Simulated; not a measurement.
**A homologous series of junctions, from (CH2)2 chain with thiolate ends, between Au (111) faces with adatoms**

Aim: the decay constant of the conductance with molecular length.

The experiment to be reproduced. Decay constants of alkanedithiols on gold were reported as 0.8 ± 0.08, 0.83 ± 0.04 and 0.94 ± 0.06 per Å by different methods (as cited by Venkataraman et al., Nano Lett. (2006), arXiv:cond-mat/0603281).

Main program and level: unnamed code; DFT PBE, plane waves, PAW; relaxation of a junction, electrodes held but for their tips, in the first sound run; inputs show where later runs differ.

### 1. Starting point

The cell holds 82 atoms: 74 Au, 2 S, 2 C and 4 H. Cell: a = 8.825 Å, b = 8.825 Å, c = 28.742 Å, α = 90.0°, β = 90.0°, γ = 60.0°. Electrodes: Au (111) 3x3 face with an adatom; the apex atoms were set 7.463 Å apart; the free molecule is SCCS. Regions: lower lead, 37 atoms (37 Au); bridge, 8 atoms (2 S, 2 C and 4 H); upper lead, 37 atoms (37 Au). The structure is stacked along c, and the current runs across the ab planes.

### 2. Relaxing the junction, 82 atoms, molecule alkane C2, thiolate ends, units 2

The bridge and the electrodes' tips relax, while 72 atoms stay at the lead's spacing, so that the ends still repeat as a lead.

input.yaml

```yaml
crystal:
  lattice:
    - [8.8246926292, 0.0, 0.0]
    - [4.4123463146, 7.6424079975, 0.0]
    - [0.0, 0.0, 28.7424927631]
  atoms:
    - { symbol: Au, position: [0.722222222, 0.722222222, 0.0] }
    - { symbol: Au, position: [0.722222222, 0.055555556, 0.0] }
    - { symbol: Au, position: [0.722222222, 0.388888889, 0.0] }
    - { symbol: Au, position: [0.055555556, 0.722222222, 0.0] }
    - { symbol: Au, position: [0.055555556, 0.055555556, 0.0] }
    - { symbol: Au, position: [0.055555556, 0.388888889, 0.0] }
    - { symbol: Au, position: [0.388888889, 0.722222222, 0.0] }
    - { symbol: Au, position: [0.388888889, 0.055555556, 0.0] }
    - { symbol: Au, position: [0.388888889, 0.388888889, 0.0] }
    - { symbol: Au, position: [0.833333333, 0.833333333, 0.083561894] }
    - { symbol: Au, position: [0.833333333, 0.166666667, 0.083561894] }
    - { symbol: Au, position: [0.833333333, 0.5, 0.083561894] }
    - { symbol: Au, position: [0.166666667, 0.833333333, 0.083561894] }
    - { symbol: Au, position: [0.166666667, 0.166666667, 0.083561894] }
    - { symbol: Au, position: [0.166666667, 0.5, 0.083561894] }
    - { symbol: Au, position: [0.5, 0.833333333, 0.083561894] }
    - { symbol: Au, position: [0.5, 0.166666667, 0.083561894] }
    - { symbol: Au, position: [0.5, 0.5, 0.083561894] }
    - { symbol: Au, position: [0.944444444, 0.944444444, 0.167123787] }
    - { symbol: Au, position: [0.944444444, 0.277777778, 0.167123787] }
    - { symbol: Au, position: [0.944444444, 0.611111111, 0.167123787] }
    - { symbol: Au, position: [0.277777778, 0.944444444, 0.167123787] }
    - { symbol: Au, position: [0.277777778, 0.277777778, 0.167123787] }
    - { symbol: Au, position: [0.277777778, 0.611111111, 0.167123787] }
    - { symbol: Au, position: [0.611111111, 0.944444444, 0.167123787] }
    - { symbol: Au, position: [0.611111111, 0.277777778, 0.167123787] }
    - { symbol: Au, position: [0.611111111, 0.611111111, 0.167123787] }
    - { symbol: Au, position: [0.055555556, 0.055555556, 0.250685681] }
    - { symbol: Au, position: [0.055555556, 0.388888889, 0.250685681] }
    - { symbol: Au, position: [0.055555556, 0.722222222, 0.250685681] }
    - { symbol: Au, position: [0.388888889, 0.055555556, 0.250685681] }
    - { symbol: Au, position: [0.388888889, 0.388888889, 0.250685681] }
    - { symbol: Au, position: [0.388888889, 0.722222222, 0.250685681] }
    - { symbol: Au, position: [0.722222222, 0.055555556, 0.250685681] }
    - { symbol: Au, position: [0.722222222, 0.388888889, 0.250685681] }
    - { symbol: Au, position: [0.722222222, 0.722222222, 0.250685681] }
    - { symbol: Au, position: [0.5, 0.5, 0.328398242] }
    - { symbol: S, position: [0.50397868, 0.394554687, 0.402808673] }
    - { symbol: C, position: [0.597157128, 0.512687428, 0.431865999] }
    - { symbol: C, position: [0.609844503, 0.487312936, 0.484572052] }
    - { symbol: S, position: [0.398533506, 0.605446141, 0.513629482] }
    - { symbol: H, position: [0.520778647, 0.651484299, 0.422615096] }
    - { symbol: H, position: [0.728820365, 0.46269896, 0.417632646] }
    - { symbol: H, position: [0.691519739, 0.53730099, 0.498805361] }
    - { symbol: H, position: [0.672262442, 0.348516147, 0.493822969] }
    - { symbol: Au, position: [0.5, 0.5, 0.588039865] }
    - { symbol: Au, position: [0.277777778, 0.277777778, 0.665752426] }
    - { symbol: Au, position: [0.277777778, 0.611111111, 0.665752426] }
    - { symbol: Au, position: [0.277777778, 0.944444444, 0.665752426] }
    - { symbol: Au, position: [0.611111111, 0.277777778, 0.665752426] }
    - { symbol: Au, position: [0.611111111, 0.611111111, 0.665752426] }
    - { symbol: Au, position: [0.611111111, 0.944444444, 0.665752426] }
    - { symbol: Au, position: [0.944444444, 0.277777778, 0.665752426] }
    - { symbol: Au, position: [0.944444444, 0.611111111, 0.665752426] }
    - { symbol: Au, position: [0.944444444, 0.944444444, 0.665752426] }
    - { symbol: Au, position: [0.388888889, 0.388888889, 0.749314319] }
    - { symbol: Au, position: [0.388888889, 0.722222222, 0.749314319] }
    - { symbol: Au, position: [0.388888889, 0.055555556, 0.749314319] }
    - { symbol: Au, position: [0.722222222, 0.388888889, 0.749314319] }
    - { symbol: Au, position: [0.722222222, 0.722222222, 0.749314319] }
    - { symbol: Au, position: [0.722222222, 0.055555556, 0.749314319] }
    - { symbol: Au, position: [0.055555556, 0.388888889, 0.749314319] }
    - { symbol: Au, position: [0.055555556, 0.722222222, 0.749314319] }
    - { symbol: Au, position: [0.055555556, 0.055555556, 0.749314319] }
    - { symbol: Au, position: [0.5, 0.5, 0.832876213] }
    - { symbol: Au, position: [0.5, 0.833333333, 0.832876213] }
    - { symbol: Au, position: [0.5, 0.166666667, 0.832876213] }
    - { symbol: Au, position: [0.833333333, 0.5, 0.832876213] }
    - { symbol: Au, position: [0.833333333, 0.833333333, 0.832876213] }
    - { symbol: Au, position: [0.833333333, 0.166666667, 0.832876213] }
    - { symbol: Au, position: [0.166666667, 0.5, 0.832876213] }
    - { symbol: Au, position: [0.166666667, 0.833333333, 0.832876213] }
    - { symbol: Au, position: [0.166666667, 0.166666667, 0.832876213] }
    - { symbol: Au, position: [0.611111111, 0.611111111, 0.916438106] }
    - { symbol: Au, position: [0.611111111, 0.944444444, 0.916438106] }
    - { symbol: Au, position: [0.611111111, 0.277777778, 0.916438106] }
    - { symbol: Au, position: [0.944444444, 0.611111111, 0.916438106] }
    - { symbol: Au, position: [0.944444444, 0.944444444, 0.916438106] }
    - { symbol: Au, position: [0.944444444, 0.277777778, 0.916438106] }
    - { symbol: Au, position: [0.277777778, 0.611111111, 0.916438106] }
    - { symbol: Au, position: [0.277777778, 0.944444444, 0.916438106] }
    - { symbol: Au, position: [0.277777778, 0.277777778, 0.916438106] }
kpoints:
  mp_grid: { grid: [2, 2, 1] }
scf:
  occupations: { method: fermi_dirac, width: 0.1 }
hamiltonian:
  xc: pbe
relax:
  constraints:
    - { sites: [0, 1, 2, 3, 4, 5, 6, 7, 8, 9, 10, 11, 12, 13, 14, 15, 16, 17, 18, 19, 20, 21, 22, 23, 24, 25, 26, 27, 28, 29, 30, 31, 32, 33, 34, 35, 46, 47, 48, 49, 50, 51, 52, 53, 54, 55, 56, 57, 58, 59, 60, 61, 62, 63, 64, 65, 66, 67, 68, 69, 70, 71, 72, 73, 74, 75, 76, 77, 78, 79, 80, 81] }
  f_tol: 0.05
  max_steps: 35
```

Run with:

```console
$ dft run input.yaml --threads 16 --pin off --max-ram 61440MiB --backend cuda --events-out ev --progress --plain --runs-dir out --max-vram 78GiB
```

Numbers of over 12 decimals in the logs are rounded to 6 here.

Output:

```text
Warning: the atoms were moved onto the symmetric positions of the space group found under crystal.symmetry.tolerance 1.0e-5 (fractional; no operation is sought that the atoms, as they stand in a round, miss by more than twice it, and no atom is moved by as much as it), and the run uses the moved positions. Before a round's move an operation carried an atom to 7.90e-6 Å from where it should land, the largest such dist [...]
[...]
SCF 1 converged in 8 iterations: F = -975411.786130 eV  dr2 = 5.67e-5
[...]
relax step   1: F+E_penalty+E_count = -975411.78612963 eV  Δ(F+E_penalty+E_count) = +0.000e0 eV  max|allowed force component| = 4.577e-1 eV/Å  Δτ_max = 0.0000 Å  (8 SCF iters, dr2 threshold 6.25e-5 eV, accepted)
[...]
SCF 2 converged in 6 iterations: F = -975411.891150 eV  dr2 = 1.12e-5
relax step   2: F+E_penalty+E_count = -975411.89115000 eV  Δ(F+E_penalty+E_count) = -1.050e-1 eV  max|allowed force component| = 8.158e-1 eV/Å  Δτ_max = 0.1938 Å  (6 SCF iters, dr2 threshold 1.31e-5 eV, accepted)
[...]
SCF 3 converged in 5 iterations: F = -975411.980535 eV  dr2 = 3.63e-5
relax step   3: F+E_penalty+E_count = -975411.98053539 eV  Δ(F+E_penalty+E_count) = -8.939e-2 eV  max|allowed force component| = 2.365e-1 eV/Å  Δτ_max = 0.1066 Å  (5 SCF iters, dr2 threshold 4.16e-5 eV, accepted)
[...]
relax step   4: F+E_penalty+E_count = -975412.01547011 eV  Δ(F+E_penalty+E_count) = -3.493e-2 eV  max|allowed force component| = 5.760e-2 eV/Å  Δτ_max = 0.1719 Å  (7 SCF iters, dr2 threshold 4.70e-6 eV, accepted)
[...]
relax step   5: F+E_penalty+E_count = -975412.02401420 eV  Δ(F+E_penalty+E_count) = -8.544e-3 eV  max|allowed force component| = 5.356e-2 eV/Å  Δτ_max = 0.1318 Å  (9 SCF iters, accepted)
[...]
SCF 6 converged in 8 iterations: F = -975412.025715 eV  dr2 = 1.83e-8
relax step   6: F+E_penalty+E_count = -975412.02571500 eV  Δ(F+E_penalty+E_count) = -1.701e-3 eV  max|allowed force component| = 1.407e-2 eV/Å  Δτ_max = 0.0597 Å  (8 SCF iters, accepted)
SCF converged after 8 iterations
[...]
- { symbol: Au, position: [0.277777778, 0.277778, 0.167124] }
    - { symbol: Au, position: [0.277777778, 0.611111, 0.167124] }
    - { symbol: Au, position: [0.611111, 0.944444, 0.167124] }
    - { symbol: Au, position: [0.611111111, 0.277778, 0.167124] }
    - { symbol: Au, position: [0.611111111, 0.611111, 0.167124] }
    - { symbol: Au, position: [0.055556, 0.055556, 0.250686] }
    - { symbol: Au, position: [0.055556, 0.388888889, 0.250686] }
    - { symbol: Au, position: [0.055556, 0.722222, 0.250686] }
    - { symbol: Au, position: [0.388889, 0.055556, 0.250686] }
    - { symbol: Au, position: [0.388889, 0.388888889, 0.250686] }
    - { symbol: Au, position: [0.388889, 0.722222, 0.250686] }
    - { symbol: Au, position: [0.722222, 0.055556, 0.250686] }
    - { symbol: Au, position: [0.722222, 0.388888889, 0.250686] }
    - { symbol: Au, position: [0.722222, 0.722222, 0.250686] }
    - { symbol: Au, position: [0.505441, 0.503004, 0.327214] }
    - { symbol: S, position: [0.512348, 0.443826, 0.404618] }
    - { symbol: C, position: [0.641277, 0.529202, 0.432859] }
    - { symbol: C, position: [0.670479, 0.470798, 0.483579] }
    - { symbol: S, position: [0.456174, 0.556174, 0.511820] }
    - { symbol: H, position: [0.569882, 0.672521, 0.430385] }
    - { symbol: H, position: [0.767460, 0.478134, 0.414934] }
    - { symbol: H, position: [0.745594, 0.521866, 0.501504] }
    - { symbol: H, position: [0.742403, 0.327479, 0.486053] }
    - { symbol: Au, position: [0.508445, 0.496996, 0.589224] }
    - { symbol: Au, position: [0.277777778, 0.277778, 0.665752] }
    - { symbol: Au, position: [0.277777778, 0.611111, 0.665752] }
    - { symbol: Au, position: [0.277778, 0.944444, 0.665752] }
    - { symbol: Au, position: [0.611111111, 0.277778, 0.665752] }
    - { symbol: Au, position: [0.611111111, 0.611111, 0.665752] }
    - { symbol: Au, position: [0.611111, 0.944444, 0.665752] }
    - { symbol: Au, position: [0.944444, 0.277778, 0.665752] }
    - { symbol: Au, position: [0.944444, 0.611111, 0.665752] }
    - { symbol: Au, position: [0.944444, 0.944444, 0.665752] }
    - { symbol: Au, position: [0.388889, 0.388888889, 0.749314] }
    - { symbol: Au, position: [0.388889, 0.722222, 0.749314] }
    - { symbol: Au, position: [0.388889, 0.055556, 0.749314] }
    - { symbol: Au, position: [0.722222, 0.388888889, 0.749314] }
    - { symbol: Au, position: [0.722222, 0.722222, 0.749314] }
    - { symbol: Au, position: [0.722222, 0.055556, 0.749314] }
    - { symbol: Au, position: [0.055556, 0.388888889, 0.749314] }
    - { symbol: Au, position: [0.055556, 0.722222, 0.749314] }
    - { symbol: Au, position: [0.055556, 0.055556, 0.749314] }
    - { symbol: Au, position: [0.5, 0.5, 0.832876] }
    - { symbol: Au, position: [0.500000, 0.833333, 0.832876] }
    - { symbol: Au, position: [0.5, 0.166667, 0.832876] }
    - { symbol: Au, position: [0.833333, 0.5, 0.832876] }
    - { symbol: Au, position: [0.833333, 0.833333, 0.832876] }
    - { symbol: Au, position: [0.833333, 0.166667, 0.832876] }
    - { symbol: Au, position: [0.166667, 0.5, 0.832876] }
    - { symbol: Au, position: [0.166666667, 0.833333, 0.832876] }
    - { symbol: Au, position: [0.166667, 0.166667, 0.832876] }
    - { symbol: Au, position: [0.611111111, 0.611111, 0.916438] }
    - { symbol: Au, position: [0.611111, 0.944444, 0.916438] }
    - { symbol: Au, position: [0.611111111, 0.277778, 0.916438] }
    - { symbol: Au, position: [0.944444, 0.611111, 0.916438] }
    - { symbol: Au, position: [0.944444, 0.944444, 0.916438] }
    - { symbol: Au, position: [0.944444, 0.277778, 0.916438] }
    - { symbol: Au, position: [0.277777778, 0.611111, 0.916438] }
    - { symbol: Au, position: [0.277778, 0.944444, 0.916438] }
    - { symbol: Au, position: [0.277777778, 0.277778, 0.916438] }
```

Run time: 9.9 s. Hardware: 1 × NVIDIA GB200 with 16 threads of Arm Neoverse V2, shared host; peak memory 1.7 GiB.

The steps of the relaxation:

| step | energy less that of the first step (eV) | largest force component (eV/Å) |
| --- | --- | --- |
| 1 | 0.0000 | 0.4577 |
| 2 | -0.1050 | 0.8158 |
| 3 | -0.1944 | 0.2365 |
| 4 | -0.2293 | 0.0576 |
| 5 | -0.2379 | 0.0536 |
| 6 | -0.2396 | 0.0141 |

The atoms that moved most (Å):

```
atom     dx      dy      dz  length
 H45  0.526  -0.161  -0.223   0.594
 H42  0.526   0.161   0.223   0.594
 C39  0.462   0.126   0.029   0.480
 C40  0.462  -0.126  -0.029   0.480
 S41  0.291  -0.377  -0.052   0.479
 S38  0.291   0.377   0.052   0.479
 H43  0.409   0.118  -0.078   0.433
 H44  0.409  -0.118   0.078   0.433
```

This step gave:

```
energy at zero smearing : -975411.3833 eV
```

The largest force component on a free atom ends at 0.014 eV/Å, under the limit of 0.05. The apex atoms end 7.53 Å apart, and their nearest bridge atoms lie at 2.28 Å (Au–S) and 2.28 Å (Au–S).

(Part 1 of 5 ends here.)

[Logs are printed without paths, hosts, clocks, repeated set-up lines and the standing remarks that a program may print on its own settings, such as how far it seeks lower states.]

[Hosts, paths, dates, database ids (printed as entryN), source tags and the programs' standing remarks are cut or masked in the printed files.]
